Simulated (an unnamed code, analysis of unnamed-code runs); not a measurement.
# Cl_O (0) in a 72-atom cell of SiO2 (P3_221), part 2 of 2

One charge state (0) of a substitutional impurity in SiO2 (P3_221), run in a cell of 72 host atoms with 1 O taken out and 1 Cl put in.

unnamed code; plane-wave PAW DFT, PBE; relaxation and single points of a defect supercell.

So far. Step 2 (Relaxation, PBE): Among the bonds that opened: Si11–Cl5 1.63 to 2.66 Å.

## Step 3: Levels and charges at this geometry

Level of this step: plane-wave PAW DFT, PBE; single point of a neutral defect supercell on the structure relaxed with PBE; PAW set soft_1 (unnamed code).

This run also reports how far each state near the gap is spread, and the spin density at the nuclei.

Contents of q0_M1.point/input.yaml:

```yaml
crystal:
  checkpoint: "../q0_M1.relax_smeared.run"
  host: checkpoint
basis:
  ecutwfc: 420
  xc_grid: 2
hamiltonian:
  xc: pbe
  pseudopotentials: { kind: paw, paw: { folder: soft_1 } }
kpoints:
  mp_grid: { grid: [1, 1, 1] }
magnetization:
  spin_polarized: true
  initial_magnetization: 1
  spin_locking: { lock_magnetization: hard }
scf:
  occupations: { method: fermi_dirac, width: 0.01 }
  max_iter: 60
output:
  forces: true
  eigenvalues: true
  charged_corrections:
    epsilon: [2.49, 2.49, 2.52]
    static_epsilon: [4.63, 4.63, 4.85]
    defect_position: [0.292779, 0.42071, 0.436092]
  eigenstates: { localisation: true }
  populations: true
  efg: {}
  band_densities: [{ bands: [v1, v1] }, { bands: [c1, c1] }]
  write_density: true
  write_potential: true
  volumetric_format: npy
  elf: true
checkpoint:
  read: "../q0_M1.relax_smeared.run"
  write: "../q0_M1.point.run"
  compress: false
  write_wavefunctions: false
  write_every: 100000
```

Launch:

```
> dft run input.yaml --threads 4 --pin off --max-ram 7536MiB --backend cpu --events-out ev --progress --plain --runs-dir out
```

Numbers of over 12 decimals in the logs are rounded to 6 here.

Output:

```text
[...]
crystal.checkpoint: the structure is that of <dir>, a `relax` run, at its step 33: its result, under pbe at a charge of 0 e; 72 atoms read, 0 with a starting moment; crystal.structure_sha256 for this input is
[...]
Crystal: 72 atoms, lattice volume = 962.197 Å³
Basis set: ecut = 420 eV, 18793 PW (Γ), exchange–correlation on 144×144×150 points (8 copies of the dense FFT grid, shifted against one another)
Bands: 265, of which v1, the nominal top of the filled ones, is band 193 counted from 1 (192 counted from 0)
Symmetry: 1 space group operations
[...]
k-points: 1
[...]
Starting moments: Σ|m| = 1 μB on 72 of 72 sites; this step starts from the density that it was given
[...]
SCF iter   1: F=—  HF=-43086.636669 eV  |F-HF|=—  |Δ(HF+E_count)|=         —  Δρ=8.92e-7 (↑8.92e-7 ↓8.81e-7)  dr2=2.70e-8  dr2_m=1.21e-10  M=1.000 μB ∫|m|=1.046 μB  β_m=0.30  ethr=2.22e-11  ⟨swp⟩=3.5  Hψ=1263  notcnv=0
[...]
SCF iter   2: F=-43086.636669 eV  HF=-43086.636669 eV  |F-HF|=1.63e-9  |Δ(HF+E_count)|=  4.37e-11  Δρ=6.27e-7 (↑6.27e-7 ↓6.20e-7)  dr2=1.39e-8  dr2_m=6.99e-11  M=1.000 μB ∫|m|=1.046 μB  ethr=7.02e-12  ⟨swp⟩=8.0  Hψ=2647  notcnv=0
SCF 1 converged in 2 iterations: F = -43086.636669 eV  dr2 = 1.39e-8
[...]
SCF converged after 2 iterations
Magnetization: 1.0000 μB (193.0000 up, 192.0000 down)
Absolute magnetization: 1.0472 μB (∫|ρ↑−ρ↓|, with the PAW one-centre terms)
[...]
Per-site moments (μB) at R_I (Å): [(7.811066504213361e-5, 0.669180), (4.5398332189991926e-5, 0.670920), (0.003326, 0.669274), [... 69 left out ...]
Free energy (F): -43086.636669 eV
[...]
Internal energy: -43086.636669 eV  (E = F + TS)
E sigma→0 (E₀):  -43086.636669 eV
Fermi energy:    6.298673 (↑ 6.746260, ↓ 4.604925) eV
[...]
--- Forces (eV/Å), atoms counted from 1 ---
  atom   1  Si    -0.00005674     0.00037946    -0.00082684
  atom   2  Si    -0.00238314    -0.00089197    -0.00075009
  [... 1 atom left out ...]
  atom   4  O     -0.00014900    -0.00028520    -0.00043191
  atom   5  Cl     0.00357450     0.00025327     0.00155989
  [... 1 atom left out ...]
  atom   7  O      0.00297962    -0.00364014    -0.00163262
  [... 3 atoms left out ...]
  atom  11  Si    -0.00051886     0.00294345     0.00035939
  [... 3 atoms left out ...]
  atom  15  O     -0.00107721    -0.00015364     0.00056249
  [... 1 atom left out ...]
  atom  17  O     -0.00087761     0.00047301    -0.00074938
  [... 3 atoms left out ...]
  atom  21  Si    -0.00459218     0.00059810    -0.00273871
  [... 3 atoms left out ...]
  atom  25  O      0.00159187     0.00322249     0.00425375
  [... 1 atom left out ...]
  atom  27  O      0.00248785     0.00521097    -0.00063727
  [... 8 atoms left out ...]
  atom  36  O     -0.00041612    -0.00107002    -0.00015967
  [... 36 atoms left out ...]
  max |Σ_I F_I| component: 2.08e-5 eV/Å
--- PAW observables at the nuclei: V_zz in 10²¹ V/m², potentials from the cell's mean, atoms counted from 1 ---
  [... 6 lines on atoms farther from the defect left out ...]
  atom   4  O  V_zz =   +10.042355   η = 0.0913   by run symmetry: allowed
            electrostatic potential = -618.508298 V   contact ρ = 2157.594135 e/Å³   contact ρ_s (e/Å³): all electrons +0.056249, valence +0.057988
  atom   5  Cl V_zz =   +16.603210   η = 0.4408   by run symmetry: allowed
[...]
atom   7  O  V_zz =    +9.698765   η = 0.0795   by run symmetry: allowed
[...]
atom  11  Si V_zz =    -2.491680   η = 0.6266   by run symmetry: allowed
[...]
atom  15  O  V_zz =    +8.011390   η = 0.5174   by run symmetry: allowed
[...]
atom  17  O  V_zz =    +9.770921   η = 0.1457   by run symmetry: allowed
[...]
atom  21  Si V_zz =    +3.060811   η = 0.2264   by run symmetry: allowed
[...]
atom  25  O  V_zz =    +9.837713   η = 0.1035   by run symmetry: allowed
[...]
atom  27  O  V_zz =    +9.142457   η = 0.3599   by run symmetry: allowed
[...]
atom  36  O  V_zz =    +9.690784   η = 0.2184   by run symmetry: allowed
[...]
--- Band table (eV) ---
[...]
--- Löwdin populations: 72 sites ---
  site symbol       q [e]    m [muB]
     0     Si      2.2681     0.0008
     1     Si      2.2712     0.0005
  [... 1 atom left out ...]
     3      O      6.7395     0.0014
     4     Cl      7.1074     0.0891
  [... 1 atom left out ...]
     6      O      6.7425     0.0338
  [... 3 atoms left out ...]
    10     Si      2.7520     0.6508
  [... 3 atoms left out ...]
    14      O      6.7327     0.0929
  [... 1 atom left out ...]
    16      O      6.7544     0.0181
  [... 3 atoms left out ...]
    20     Si      2.4146    -0.0014
  [... 3 atoms left out ...]
    24      O      6.7431     0.0001
  [... 1 atom left out ...]
    26      O      6.7541     0.0014
  [... 8 atoms left out ...]
    35      O      6.7555     0.0010
  [... 36 atoms left out ...]
  spilling = 0.013619 (of n_electrons = 385.000000)
--- Band densities, each state counted as filled ---
  window                                       electrons  max residual (eV)  cut levels
  bands: [v1, v1]                    1.000000 + 1.000000             2.7e-5           0
  bands: [c1, c1]                    1.000000 + 1.000000             2.2e-5           0
```

It took 17 s on 4 threads of Arm Neoverse V2, shared host; peak memory 1.6 GiB; 66 s of CPU time.

From eigenstates.tsv, first k-point; energies on the run's zero. The participation number counts the atoms that a state is spread over, of 72; bands count from 0.

| spin | band | energy (eV) | occupation | participation | largest share on | share |
| --- | --- | --- | --- | --- | --- | --- |
| down | 186 | 1.976 | 1.00 | 31.6 | O17 | 0.06 |
| down | 187 | 1.998 | 1.00 | 31.1 | O52 | 0.07 |
| down | 188 | 2.034 | 1.00 | 28.5 | O9 | 0.07 |
| down | 189 | 2.096 | 1.00 | 31.2 | O17 | 0.08 |
| down | 190 | 2.127 | 1.00 | 32.6 | O40 | 0.06 |
| down | 191 | 2.179 | 1.00 | 20.6 | O18 | 0.11 |
| down | 192 | 7.031 | 0.00 | 5.4 | Si11 | 0.40 |
| down | 193 | 8.080 | 0.00 | 38.6 | Si11 | 0.11 |
| down | 194 | 9.442 | 0.00 | 13.8 | Si21 | 0.19 |
| down | 195 | 9.676 | 0.00 | 55.9 | Cl5 | 0.04 |
| down | 196 | 9.838 | 0.00 | 52.0 | O44 | 0.04 |
| up | 187 | 1.993 | 1.00 | 30.1 | O52 | 0.08 |
| up | 188 | 2.027 | 1.00 | 29.1 | O9 | 0.06 |
| up | 189 | 2.085 | 1.00 | 33.2 | O17 | 0.08 |
| up | 190 | 2.119 | 1.00 | 32.2 | O31 | 0.05 |
| up | 191 | 2.160 | 1.00 | 24.0 | O18 | 0.10 |
| up | 192 | 5.567 | 1.00 | 3.5 | Si11 | 0.49 |
| up | 193 | 7.926 | 0.00 | 68.2 | Si11 | 0.02 |
| up | 194 | 9.354 | 0.00 | 13.0 | Si21 | 0.19 |
| up | 195 | 9.616 | 0.00 | 46.7 | Si11 | 0.05 |
| up | 196 | 9.805 | 0.00 | 52.3 | O44 | 0.04 |
| up | 197 | 9.926 | 0.00 | 55.0 | Si55 | 0.03 |

Under PBE at the zone centre alone, the highest filled state is spin up, spread over 3 of 72 atoms, and the lowest empty one, 1.46 eV above it, is spin down, spread over 5 of 72 atoms.

Valence electrons by atom (Löwdin), nearest atoms first, with the excess over far atoms of the same element, which can also hold differences between inequivalent host sites (the log counts sites from 0):

| atom | distance from the centre (Å) | electrons | excess |
| --- | --- | --- | --- |
| Cl5 | 1.15 | 7.107 | - |
| Si11 | 1.82 | 2.752 | 0.480 |
| Si21 | 1.97 | 2.415 | 0.143 |
| O4 | 2.62 | 6.739 | -0.016 |
| O17 | 2.67 | 6.754 | -0.001 |
| O25 | 2.68 | 6.743 | -0.013 |
| O7 | 2.77 | 6.743 | -0.013 |
| O15 | 3.07 | 6.733 | -0.023 |

The largest moments in the atoms' spheres: Si11 0.11, O15 0.08, Cl5 0.08, O7 0.03, O17 0.02, Si3 0.00 μB.

Contact couplings A = (2/3) μ0 ge μB gN μN ρs / (2S h), for each element's most abundant magnetic isotope:

| atom | isotope | distance from the centre (Å) | contact spin density (e/Å³) | A (MHz) |
| --- | --- | --- | --- | --- |
| Si11 | 29Si | 1.82 | 9.69 | -1275.7 |
| O7 | 17O | 2.77 | 1.11 | -99.3 |
| Cl5 | 35Cl | 1.15 | 1.39 | 90.3 |
| O15 | 17O | 3.07 | 0.717 | -64.4 |
| O17 | 17O | 2.67 | 0.621 | -55.8 |
| Si3 | 29Si | 4.14 | 0.321 | -42.3 |
| Si46 | 29Si | 4.25 | 0.214 | -28.2 |
| O53 | 17O | 3.54 | 0.0959 | -8.6 |
| O54 | 17O | 5.20 | 0.0733 | -6.6 |
| O51 | 17O | 5.20 | 0.0704 | -6.3 |

Spin density in the bc plane at fractional x = 0.293, through the centre, with atoms of Si and O within 0.45 Å of it.

Ten even steps from '0' (0.00 e/Å³) to '9' (0.18 e/Å³), each cell a mean:
```
0000000000000000000000000000
0000000000000000000000000000
0000000000000000000000000000
0000000000000000000000000000
0000000000000000000000000000
0000000000000000000000000000
0000000000000000000000000000
0000000000000000000000000000
0000000000000000000000000000
0000000001110000000000000000
0000000025521000000000000000
0000000149831000000000000000
0000000158620000000000000000
0000000133100000000000000000
0000000000000000000000000000
0000000000000000000000000000
0000000000000000000000000000
0000000000000000000000000000
0000000000000000000000000000
0000000000000000000000000000
0000000000000000000000000000
0000000000000000000000000000
0000000000000000000000000000
0000000000000000000000000000
```
Columns run along b (10.0 Å), rows up along c (11.0 Å). Atoms in or near the plane, at fractional coordinates: Si at (0.27, 0.00), Si at (0.24, 0.52), O at (0.43, 0.94), Si at (0.77, 0.99), O at (0.92, 0.43), O at (0.61, 0.19), Si at (0.76, 0.50), O at (0.93, 0.94).

ELF in the bc plane at fractional x = 0.293, through the centre, with atoms of Si and O within 0.45 Å of it. It is the smooth field of the valence electrons, not physical close to the nuclei.

Ten even steps from '0' (0.00) to '9' (0.85), each cell a mean:
```
8302455216987983024542159889
8325888526975883257885269748
8337999623799972489986247889
2125788510356421267874113565
4542233200011355422342000112
8985100000002699841000000025
9986200000003799851000000037
8863000000002688730000000015
4420001110000244200010000001
0000244323320000001333210000
0000356536862000002564212221
3000133348962100001332137887
6112332259743320013331289889
7236765345457752146763388569
5246775212578985357762269899
1123342001578995245531025774
5763100001346642332100001112
8996300000011247886200000015
8997300000000279889620000015
7874100000000389889610000004
2321001100000269997300000000
0000123321000014642011110000
1000135421233200000122211233
6100122222689851001222215788
```
Columns run along b (10.0 Å), rows up along c (11.0 Å). Atoms in or near the plane, at fractional coordinates: Si at (0.27, 0.00), Si at (0.24, 0.52), O at (0.43, 0.94), Si at (0.77, 0.99), O at (0.92, 0.43), O at (0.61, 0.19), Si at (0.76, 0.50), O at (0.93, 0.94).

Valence density in the bc plane at fractional x = 0.293, through the centre, with atoms of Si and O within 0.45 Å of it. It is the smooth field of the valence electrons, not physical close to the nuclei.

Ten steps, logarithmic in the rise over the least value, from '0' (0.0 e/Å³) to '9' (7.4 e/Å³), each cell a mean:
```
4212344324689752123333246897
5323555434699853234554346998
5334565322467643345653234777
3234443211234432344432112344
4443221000012344432211000123
5653100000002456531000000023
5553100000002456531000000013
3432100000001244321000000012
1111112211000112111111110001
0000123332100000001233221000
0001234433210000002344322210
1001233333321000012333234443
3112333333322211122332357886
4223443222334332234433358997
4333432112344443334432236776
3333321001234443333221012444
4543210000123333332110000123
5654200000011235554200000013
5653200000000246886310000013
3332100000000147986310000001
1111011111000125664211110000
0000123332100012222122221000
0000123332222110001223322211
2100123323455421001233234454
```
Columns run along b (10.0 Å), rows up along c (11.0 Å). Atoms in or near the plane, at fractional coordinates: Si at (0.27, 0.00), Si at (0.24, 0.52), O at (0.43, 0.94), Si at (0.77, 0.99), O at (0.92, 0.43), O at (0.61, 0.19), Si at (0.76, 0.50), O at (0.93, 0.94).

## Step 4: Results

| Item | Value |
| --- | --- |
| charge | 0 |
| total moment | 1.00 μB, locked in the input |
| energy gained in the first finished relaxation of this state as set up | 12.27 eV, from the randomly displaced start |
| largest displacement from the ideal sites | 1.15 Å |
| neighbours of Cl5 | Si 2.05, Si 2.66, O 2.76, O 2.84, O 2.94, O 2.98, O 3.01 Å |
| move of Cl5 off its site | 1.14 Å |
| highest filled state at the first k-point | spin up, spread over 3 of 72 atoms |
| lowest empty state at the first k-point | 1.46 eV above it, spin down, spread over 5 of 72 atoms |
| largest contact hyperfine coupling | -1276 MHz (29Si, Si11) |

At charge 0 the cell relaxes by 12.27 eV from its start (a figure that depends in part on that start) in its first finished relaxation; after the last one (PBE) atoms stand up to 1.15 Å from the ideal sites; at the first k-point the highest filled state is spread over 3 of 72 atoms and the lowest empty one lies 1.46 eV above it. The energy fell by 12.274 eV from the randomly displaced start; against the sites as typed, Cl5 ends farthest off, by 1.15 Å, once the mean shift is taken out. Cl5 ends 1.15 Å from where it was put, so the defect's name tells the start alone. What this leaves open: sampling at the zone centre alone can move energies of charged and open-shell states by tenths of an eV or more in cells of this size; PBE makes the gap too small and tends to spread out bound carriers.

[Logs are printed without paths, hosts, clocks, repeated set-up lines and the standing remarks that a program may print on its own settings, such as how far it seeks lower states.]

[Hosts, paths, dates, database ids (printed as entryN), source tags and the programs' standing remarks are cut or masked in the printed files.]

[A defect's name tells the site on which it was built; relaxed atoms can leave that site.]

[For some hosts the program warned that the k-mesh of the response run may be too coarse for force constants and the static dielectric constant; such warnings are not shown here.]
